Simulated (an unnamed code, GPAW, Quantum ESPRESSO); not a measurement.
# Angle-resolved view of monolayer H-TaSe2, part 8 of 10

Wanted: the bands by layer, the work function or ionisation potential, and valence spectra of monolayer H-TaSe2. The plain 1×1 cell leaves out the charge-density wave that the real sheet forms. Spin–orbit coupling is left out of the bands unless a step names it.

From the literature, measured:
- Band energy, upper non-dispersive band, below Fermi level: 0.3 eV (ARPES; MBE-grown monolayer on bilayer graphene; 10 K; Weak non-dispersive state, seen in the graphene K-point spectrum and overlapping graphene pi bands; charge density wave phase). “Controlling structure and interfacial interaction of monolayer TaSe2 on bilayer graphene”, 2024, pmc:11018566.
- Band energy, first non-dispersive CDW state, below Fermi level: 0.3 eV (ARPES; MBE monolayer on bilayer graphene; Weak non-dispersive feature seen near graphene K point, overlapping graphene pi bands; charge-density-wave phase on a substrate.). “Controlling structure and interfacial interaction of monolayer TaSe2 on bilayer graphene”, 2024, arxiv:2407.19207.

unnamed code, Quantum ESPRESSO 7.5 and GPAW 26.7.0; DFT, LDA, plane-wave PAW, default files, scalar-relativistic (the session's first sound run).

So far, work function, upper face (eV): step 3 (relaxing the atoms, LDA) 5.52; step 4 (bands by layer, LDA) 5.62; step 6 (Quantum ESPRESSO: planar potential) 5.63.

## (9) The same cell in GPAW

This step: DFT, LDA, PAW datasets of GPAW, plane waves, scalar-relativistic (GPAW 26.7.0).

GPAW, with its own PAW datasets and plane waves, is a further check on the main run's cell.

File run.py:

```python
import json
import numpy as np
from ase import Atoms
from ase.parallel import paropen
from gpaw import GPAW, PW, FermiDirac, Mixer, MixerDif, setup_paths

atoms = Atoms(['Se', 'Ta', 'Se'],
              cell=[[3.362247, 0.0, -0.0], [-1.681124, 2.911791, 0.0], [-0.0, 0.0, 18.44682]],
              scaled_positions=[[0.333333, 0.666667, 0.593075], [0.666667, 0.333333, 0.502999], [0.333333, 0.666667, 0.412923]],
              pbc=(True, True, False),
              magmoms=[0.0, -0.6, 0.0])
params = dict(mode=PW(420),
              xc='LDA',
              kpts={'size': (12, 12, 1), 'gamma': True},
              occupations=FermiDirac(0.02),
              nbands=-8,
              maxiter=200,
              txt='gs.txt',
              mixer=MixerDif(0.05, 8, 80),
              poissonsolver={'dipolelayer': 'xy'})
atoms.calc = calc = GPAW(**params)
atoms.get_potential_energy()
ef = calc.get_fermi_level()
nk, ns = len(calc.get_ibz_k_points()), calc.get_number_of_spins()
out = dict(free=atoms.get_potential_energy(force_consistent=True), ef=ef, nel=calc.get_number_of_electrons(), cell=atoms.cell[:], frac=atoms.get_scaled_positions(wrap=False),
           eig=[[calc.get_eigenvalues(k, s) for k in range(nk)] for s in range(ns)], forces=atoms.get_forces(apply_constraint=False), moments=atoms.get_magnetic_moments())
out['v'] = calc.get_electrostatic_potential().mean(axis=(0, 1))
out['site_potential'] = calc.get_atomic_electrostatic_potentials()
dos = calc.dos(shift_fermi_level=False)
e = ef + np.arange(-30, 12, 0.05)
out['e'], out['dos'] = e - ef, dos.raw_dos(e, width=0.12)
kpts = [[0.333333, 0.333333, 0.0], [0.316667, 0.316667, 0.0], [0.3, 0.3, 0.0], [0.283333, 0.283333, 0.0], ..., [0.35, 0.3, 0.0]]  # list cut here
bands = calc.fixed_density(kpts=kpts, symmetry='off', txt='bands.txt', convergence={'bands': -2})
out['band_e'] = [[bands.get_eigenvalues(k, s) for k in range(len(kpts))] for s in range(ns)]
bands.write('bands.gpw', mode='all')
with paropen('out.json', 'w') as f:
    json.dump(out, f, default=lambda a: a.tolist())
```

Command:

```
$ OMP_NUM_THREADS=1 mpirun -n 8 gpaw python run.py > run.log
```

Numbers of over 12 decimals in the logs are rounded to 6 here.

Log:

```text
__  _  _
 | _ |_)|_||  |
 |__||  | ||/\| - 26.7.0

units:  Angstrom and eV
cores:  8
OpenMP: True

Versions:

Paths:

Git-hashes:

OMP_NUM_THREADS: 1

Environment variables:
  GPAW_CPUPY:          False
  GPAW_DEBUG:          False
  GPAW_MPI_BACKEND:    cgpaw
  GPAW_MPI_OPTIONS:    None
  GPAW_NO_C_EXTENSION: False
  GPAW_NO_GPU_MPI:     False
  GPAW_TRACE:          False
  GPAW_USE_GPUS:       False

Input parameters:
  mode=PW(ecut=420.0),
  kpts=MonkhorstPack(size=(12, 12, 1), gamma=True),
  maxiter=200,
  mixer=Pulay(name='pulay', nmaxold=8, beta=0.05, weight=80, sigma=0.015, g_ss=None),
  nbands=-8,
  occupations=Occupations(name='fermi-dirac', width=0.02, fixmagmom=False),
  poissonsolver=PoissonSolver(dipolelayer='xy'),
  xc=XC(name='LDA')

Diagonalizing LCAO Hamiltonian
Converting LCAO to pw mode

        Se

           Ta

        Se

Atoms  # Å, Bohr magnetons
|   | symbol |         x |        y |         z |    initial magnetic moments |
|---|--------|-----------|----------|-----------|-----------------------------|
| 0 |     Se | -0.000002 | 1.941195 | 10.940348 | ( 0.0000,  0.0000,  0.0000) |
| 1 |     Ta |  1.681125 | 0.970596 |  9.278732 | ( 0.0000,  0.0000, -0.6000) |
| 2 |     Se | -0.000002 | 1.941195 |  7.617116 | ( 0.0000,  0.0000,  0.0000) |

Unit cell  # Å
| periodic |         x |        y |         z |   lengths |     angles |
|----------|-----------|----------|-----------|-----------|------------|
|      yes |  3.362247 | 0.000000 | -0.000000 |  3.362247 |  90.000000 |
|      yes | -1.681124 | 2.911791 |  0.000000 |  3.362247 |  90.000000 |
|       no | -0.000000 | 0.000000 | 18.446820 | 18.446820 | 120.000010 |

Number of symmetries: 1
Symmetry operations  # r_c * U_cc + t_c -> r_c
|   | kind |            matrix            |
|---|------|------------------------------|
| 0 |  E   |  1, 0, 0,  0, 1, 0,  0, 0, 1 |

BZ-sampling:
  Number of BZ points: 144
  Number of IBZ points: 74

  Monkhorst-Pack size: [12, 12, 1]
  Monkhorst-Pack shift: [0.041667, 0.041667, 0.0]

K-points  # in reciprocal-cell coordinates
|     |                                coordinates |     weight |
|-----|--------------------------------------------|------------|
|   0 | ( -0.00000000,  -0.00000000,   0.00000000) | 0.00694444 |
|   1 | ( -0.00000000,   0.08333333,   0.00000000) | 0.01388889 |
|   2 | ( -0.00000000,   0.16666667,   0.00000000) | 0.01388889 |
|   3 | ( -0.00000000,   0.25000000,   0.00000000) | 0.01388889 |
|   4 | ( -0.00000000,   0.33333333,   0.00000000) | 0.01388889 |
|   5 | ( -0.00000000,   0.41666667,   0.00000000) | 0.01388889 |
|   6 | ( -0.00000000,   0.50000000,   0.00000000) | 0.00694444 |
|   7 | (  0.08333333,  -0.41666667,   0.00000000) | 0.01388889 |
|   8 | (  0.08333333,  -0.33333333,   0.00000000) | 0.01388889 |
|   9 | (  0.08333333,  -0.25000000,   0.00000000) | 0.01388889 |
| ... |                                            |            |
|  73 | (  0.50000000,   0.50000000,   0.00000000) | 0.00694444 |

Plane wave coefficients: 3557
Cutoff: 420.0 eV

Spin-components: 2 (collinear spins)
Bands:           21
Projectors:      16
Spin-degeneracy: 1
Datatype:        complex128

  Storage: CPU
  Wave functions: 176_683_584 bytes (22_085_448 per core)
  Projectors: 96_755_296 bytes (12_094_412 per core)

Parallelization:
  kpt:    8
  domain: 1
  band:   1

Density:
  Valence electrons: 25.0
  Components: 2
  Grid points: [16 16 90]
  Charge: 0.0  # |e|

Potential:
  Grid points: [16 16 90]

species:
  Se:
    name:    Selenium
    Z:       34.0
    valence: 6
    core:    28
    charge:  0.0  # [|e|]
    file:    Se.LDA.gz
    compensation charges:
      type: gauss
      rc: 0.27  # [Å]
      lmax: 2
    cutoffs:
      filter: 1.77  # [Å]
      core: 2.67  # [Å]
    projectors
    | kind |    occ | energy [eV] | rcut [Å] |
    |------|--------|-------------|----------|
    |   4s |  2.000 |     -17.472 |    0.847 |
    |   4p |  4.000 |      -6.656 |    1.005 |
    |    s |        |       9.739 |    0.847 |
    |    p |        |      20.555 |    1.005 |
    |    d |        |       0.000 |    0.847 |

    Using partial waves for Se as LCAO basis

  Ta:
    name:    Tantalum
    Z:       73.0
    valence: 13
    core:    60
    charge:  0.0  # [|e|]
    file:    Ta.LDA.gz
    compensation charges:
      type: gauss
      rc: 0.42  # [Å]
      lmax: 2
    cutoffs:
      filter: 2.36  # [Å]
      core: 3.45  # [Å]
    projectors
    | kind |    occ | energy [eV] | rcut [Å] |
    |------|--------|-------------|----------|
    |   5s |  2.000 |     -72.979 |    1.365 |
    |   6s |  2.000 |      -5.599 |    1.365 |
    |   5p |  6.000 |     -39.590 |    1.349 |
    |   6p |  0.000 |      -1.483 |    1.349 |
    |   5d |  3.000 |      -3.794 |    1.307 |
    |    d |        |      23.417 |    1.307 |

    Using partial waves for Ta as LCAO basis

Reference energy: -555956.666863  # eV

eigensolver:
  PPCG
  Converge bands: occupied
  niter=2

density mixing:
  Pulay-Mixer
  Linear mixing parameters: 0.05
  Old densities: 8
  Fourier metric: weight=80, sigma=0.015

occupation numbers:
  Fermi-Dirac:
    width: 0.0200  # eV

<gpaw.new.pw.poisson.DipoleLayerPWPoissonSolver object at 0x5b8bd773cb0>
xc functional:
  name: None

convergence criteria:
- Maximum [total energy] change in last 3 cyles: 0.0005 eV / valence electron
- Maximum integral of absolute [dens]ity change: 0.0001 electrons / valence electron
- Maximum integral of absolute [eigenst]ate change: 4e-08 eV^2 / valence electron
maximum number of iterations: 200

SCF iterations
|iter     |      energy | eigst |  dens |  magmom |
|---------|-------------|-------|-------|---------|
|iter:   1|  -21.896239 | -0.02 |       |  -0.5990|
|iter:   2|  -21.845566 | -1.79 | -1.11 |  -0.5804|
|iter:   3|  -21.587767 | -1.49 | -1.14 |  -0.4134|
|iter:   4|  -21.585790 | -3.11 | -1.48 |  -0.3999|
|iter:   5|  -21.586834c| -2.97 | -1.51 |  -0.3047|
|iter:   6|  -21.587383c| -3.11 | -1.74 |  -0.2063|
|iter:   7|  -21.587924c| -3.98 | -2.06 |  -0.1880|
|iter:   8|  -21.590831c| -3.91 | -2.13 |  -0.0514|
|iter:   9|  -21.590647c| -4.92 | -2.58 |  -0.0623|
|iter:  10|  -21.590697c| -5.28 | -2.60 |  -0.0551|
|iter:  11|  -21.590848c| -5.73 | -2.77 |  -0.0376|
|iter:  12|  -21.590882c| -6.40 | -2.96 |  -0.0323|
|iter:  13|  -21.590942c| -6.25 | -3.02 |  -0.0199|
|iter:  14|  -21.590974c| -6.02 | -3.25 |  -0.0043|
|iter:  15|  -21.590975c| -7.16 | -3.88 |  -0.0025|
|iter:  16|  -21.590975c| -7.61c| -3.97 |  -0.0017|
|iter:  17|  -21.590975c| -7.85c| -4.06c|  -0.0013|

Converged in 17 steps
Energy contributions relative to reference atoms: (reference = -555956.666863)

Energy contributions:
  Kinetic:          32.739614
  Coulomb:         -31.912352
  Zero:             -0.381555
  External:          0.000000
  Xc:              -22.035223
  Entropy:          -0.002918
  Spinorbit:         0.000000
  ----------------------------
  Free energy:     -21.592434
  Extrapolated:    -21.590975

dipole moment: (-1.014521, 0.585760, 0.000119)  # |e|*Ang

Total magnetic moment: (0.000000, 0.000000, -0.001305)

Local magnetic moments
|        x |        y |         z |
|----------|----------|-----------|
| 0.000000 | 0.000000 | -0.000103 |  # Se   0
| 0.000000 | 0.000000 | -0.000388 |  # Ta   1
| 0.000000 | 0.000000 | -0.000103 |  # Se   2

Fermi level: -1.074
Eigenvalues  # (at kpt = [-0.000, -0.000, 0.000])
| band index |      eig [eV] | occ [0-1] |      eig [eV] | occ [0-1] |
|------------|---------------|-----------|---------------|-----------|
|          0 |       -68.706 |     1.000 |       -68.706 |     1.000 |
|        ... |               |           |               |           |
|          4 |       -15.371 |     1.000 |       -15.371 |     1.000 |
|          5 |       -14.070 |     1.000 |       -14.070 |     1.000 |
|          6 |        -6.721 |     1.000 |        -6.721 |     1.000 |
|          7 |        -2.928 |     1.000 |        -2.928 |     1.000 |
|          8 |        -2.928 |     1.000 |        -2.928 |     1.000 |
|          9 |        -2.760 |     1.000 |        -2.760 |     1.000 |
|         10 |        -1.762 |     1.000 |        -1.762 |     1.000 |
|         11 |        -1.762 |     1.000 |        -1.762 |     1.000 |
|         12 |        -0.475 |     0.000 |        -0.475 |     0.000 |
|         13 |         2.446 |     0.000 |         2.446 |     0.000 |
|         14 |         2.447 |     0.000 |         2.446 |     0.000 |
|         15 |         2.571 |     0.000 |         2.570 |     0.000 |
|         16 |         2.571 |     0.000 |         2.570 |     0.000 |
|         17 |         3.425 |     0.000 |         3.425 |     0.000 |
|         18 |         4.297 |     0.000 |         4.297 |     0.000 |
|         19 |         4.351 |     0.000 |         4.351 |     0.000 |
|         20 |         5.279 |     0.000 |         5.279 |     0.000 |

No gap
No difference between direct/indirect transitions
vacuum-level: 4.560  # V
Workfunctions: 5.634, 5.634 eV (top, bottom)

Forces  # eV/Ang
|        x |        y |        z |
|----------|----------|----------|
|  0.00003 | -0.00002 |  0.09293 |  # Se   0
| -0.00005 |  0.00003 | -0.00002 |  # Ta   1
|  0.00003 | -0.00002 | -0.09296 |  # Se   2

```

Numbers from this step:

```yaml
free_energy: -21.59 eV
fermi_energy: -1.074 eV
absolute_magnetization: 0 μB
work_function_upper_face: 5.634 eV
work_function_lower_face: 5.634 eV
dos_at_the_fermi_level: 2.645 states/eV/cell
```

A(k,E), total, spin up over k along the path and E. Zero: Fermi level.

Values in eV⁻¹, 12 rows by 16 columns, each cell a mean:
```
1.21 1.13 0.41 0.40 0.92 0.80 1.20 0.90 0.91 0.90 0.81 1.03 1.45 2.00 1.70 1.24
0.69 1.34 1.78 1.77 1.98 2.89 3.24 3.18 2.38 2.02 1.97 1.75 1.55 1.27 0.90 0.66
0.84 0.32 0.63 0.90 0.76 0.22 0.13 0.15 0.45 0.64 0.22 0.10 0.07 0.08 0.27 0.84
0.46 0.10 0.07 0.08 0.11 0.21 0.31 0.27 0.14 0.08 0.06 0.05 0.05 0.06 0.12 0.48
0.49 0.86 0.87 0.90 0.93 0.88 0.80 0.83 0.90 0.86 0.39 0.33 0.65 0.87 0.83 0.48
0.13 0.41 0.90 1.14 1.32 1.79 1.86 1.82 1.83 1.76 1.94 1.75 1.37 0.69 0.21 0.13
0.92 0.70 0.91 1.14 1.80 2.29 2.52 2.51 1.67 1.10 1.30 1.41 1.25 1.43 1.20 0.92
1.80 2.10 1.21 1.38 1.22 0.45 0.11 0.18 1.02 1.11 0.39 0.39 0.66 1.01 1.83 1.80
1.15 1.10 1.77 1.51 0.33 0.06 0.05 0.05 0.10 0.85 1.59 1.59 1.38 1.18 0.80 1.13
1.55 1.22 0.77 0.39 0.84 0.77 0.54 0.67 0.84 0.78 0.84 0.76 0.48 0.84 1.48 1.56
0.05 0.05 0.04 0.03 0.04 0.14 0.38 0.25 0.07 0.04 0.05 0.27 0.72 0.48 0.10 0.06
0.02 0.02 0.02 0.01 0.02 0.02 0.02 0.02 0.02 0.01 0.02 0.02 0.03 0.03 0.02 0.02
```
Columns: k along the path (Å⁻¹) from 0 to 2.95; rows upwards: E (eV) from -7.7 to 4.84.

Peaks of A(k,E) at the labelled points: for each region the eleven nearest the zero at most, each over 6 % of that point's highest, and the highest may be left out; weight and spread sum the levels within three half widths or 0.3 eV, so near peaks share levels. Peaks of the spectral function, the first 40 of 99 rows:

```
point  weight on  E (eV)  A (1/eV)  weight near the peak  rms spread of levels (eV)
    K      total    -4.8     9.181                     4                      0.065
    K      total   -4.74     9.192                     4                      0.065
    K      total    -3.9     6.743                     2                          0
    K      total   -3.28      6.82                     2                          0
    K      total   -2.78     6.762                     2                          0
    K      total   -1.74     6.478                     2                          0
    K      total    0.74     6.418                     2                          0
    K      total    2.42     6.455                     2                          0
    K      total    3.78     6.554                     2                          0
    K      total    4.48     6.491                     2                          0
    K        top   -4.72     3.082                 1.316                      0.064
    K        top    -3.9     2.178                 0.647                          0
    K        top   -3.28     1.871                 0.533                          0
    K        top   -2.78     2.859                 0.864                          0
    K        top   -1.74      2.03                 0.626                          0
    K        top    0.74     0.878                 0.272                          0
    K        top    2.42       0.4                 0.119                          0
    K        top    3.78     1.958                 0.606                          0
    K        top    4.48      1.17                 0.356                          0
    K     middle   -4.82     0.823                 0.318                      0.061
    K     middle    -3.9     0.983                 0.289                          0
    K     middle   -3.28     1.938                 0.602                          0
    K     middle   -1.74     0.798                 0.245                          0
    K     middle    0.74      3.71                 1.161                          0
    K     middle    2.42     4.019                 1.253                          0
    K     middle    3.78     1.339                 0.392                          0
    K     middle     4.5     3.101                 0.969                          0
    K     bottom   -4.72      2.76                 1.176                      0.064
    K     bottom    -3.9      1.98                 0.587                          0
    K     bottom   -3.28     1.819                 0.521                          0
    K     bottom   -2.78     2.669                 0.805                          0
    K     bottom   -1.74     1.935                 0.597                          0
    K     bottom    0.74     0.831                 0.257                          0
    K     bottom    2.42     0.301                 0.088                          0
    K     bottom    3.78     1.936                   0.6                          0
    K     bottom    4.48     1.052                 0.319                          0
    Γ      total   -5.64     6.358                     2                          0
    Γ      total   -1.84     14.49                     6                      0.079
    Γ      total   -0.68     12.87                     4                          0
    Γ      total     0.6     6.512                     2                          0
```

From the Fermi level. Table of planar mean, electrostatic potential by z:

```
z (Å)  planar mean, electrostatic potential (eV)
    0                                       5.63
    1                                       5.63
    2                                       5.63
    3                                       5.63
    4                                       5.63
    5                                       5.62
    6                                       5.24
    7                                      -2.28
    8                                      -10.6
    9                                      -16.1
   10                                      -6.37
   11                                      -18.4
   12                                       3.48
   13                                       5.53
   14                                       5.63
   15                                       5.63
   16                                       5.63
   17                                       5.63
   18                                       5.63
```

The DOS has structure finer than the step of the table below, so its rows give means over 1 eV, whole bins alone (the curve runs from -15.5 to 5.1 eV). Peaks (eV: height): -12.3: 4.85, -3.6: 4.20, -2.8: 4.30, -1.4: 6.10, -0.1: 2.90, 2.7: 3.35, 3.3: 5.51.

Table of DOS by E, zero at the Fermi level; means over each step:

```
E (eV)  DOS (states/eV/cell)
   -15                2.0e-4
   -14                 0.465
   -13                  1.75
   -12                  1.79
   -11                     0
   -10                     0
    -9                     0
    -8                     0
    -7                     0
    -6                 0.335
    -5                  2.05
    -4                  2.47
    -3                  2.09
    -2                  2.36
    -1                  2.76
     0                  1.75
     1                 0.192
     2                0.0850
     3                  3.30
     4                  2.86
```

Levels are drawn here with a half width of 0.1 eV, so heights of A(k,E) don't compare between steps with other widths.

[end of part 8 of 10]

[Logs are printed without paths, hosts, clocks, repeated set-up lines and the standing remarks that a program may print on its own settings, such as how far it seeks lower states.]

[Hosts, paths, dates, database ids (printed as entryN), source tags and the programs' standing remarks are cut or masked in the printed files.]

[Maps of the electrostatic potential energy from the unnamed code leave out the sawtooth potential of an applied field or a dipole correction, so their vacuum need not be flat; work functions include it.]
